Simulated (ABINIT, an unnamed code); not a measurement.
Planning a run of ABINIT 10.8.3.22 (patched build) on AlN (F-43m). The input:

```
acell 3*1.0 Angstrom
rprim 
  -0.000000000000 2.183993559600 2.183993559600
  2.183993559600 -0.000000000000 2.183993559600
  2.183993559600 2.183993559600 -0.000000000000
ntypat 2
znucl 13 7
natom 2
typat 1 2
xred 
  0.000000000000 0.000000000000 0.000000000000
  0.750000000000 0.750000000000 0.750000000000
pp_dirpath "pseudos"
pseudos "Al.upf, N.upf"
ecut 36
ngkpt 6 6 6
nshiftk 1
shiftk 0 0 0
kptopt 1
chksymbreak 0
istwfk *1
occopt 1
irdwfk 1
optdriver 99
bs_calctype 1
mbpt_sciss 0.949 eV
bs_loband 3
nband 6
bs_exchange_term 1
bs_coulomb_term 11
bs_coupling 1
bs_algorithm 1
bs_freq_mesh 0 9 0.05 eV
zcut 0.15 eV
ecuteps 4
ecutwfn 18
inclvkb 2
irdscr 1
indata_prefix "in"
outdata_prefix "out"
tmpdata_prefix "tmp"
```

```sh
abinit run.abi > log
```

Q: Estimate wall time and host memory on 1 MPI rank of Arm Neoverse V1, shared host.

It took 60 s; on shared hardware allow 30 s to 2 min. Peak host memory was 0.16 GiB.

The kernel grows as the square of the matrix size, and full diagonalisation as its cube.

[Paths, hosts, dates, memory and timing lines, banners, echoed tables and standing remarks are left out of the program output.]

[Logs are printed without paths, hosts, clocks, repeated set-up lines and the standing remarks that a program may print on its own settings, such as how far it seeks lower states.]

[Runs of the session that timed out or met a known fault of the program may be left out.]

[Hosts, paths, dates, database ids (printed as entryN), source tags and the programs' standing remarks are cut or masked in the printed files.]

[G0W0 gaps are taken among the corrected bands and points alone; a level outside them can change the order at an edge.]

[Where the unnamed code stands beside ABINIT at settings called matched, ABINIT's density can come from a denser mesh and the files from another edition; pairs whose starting gaps differed by over 0.03 eV were left out, so agreement reads better than it is.]
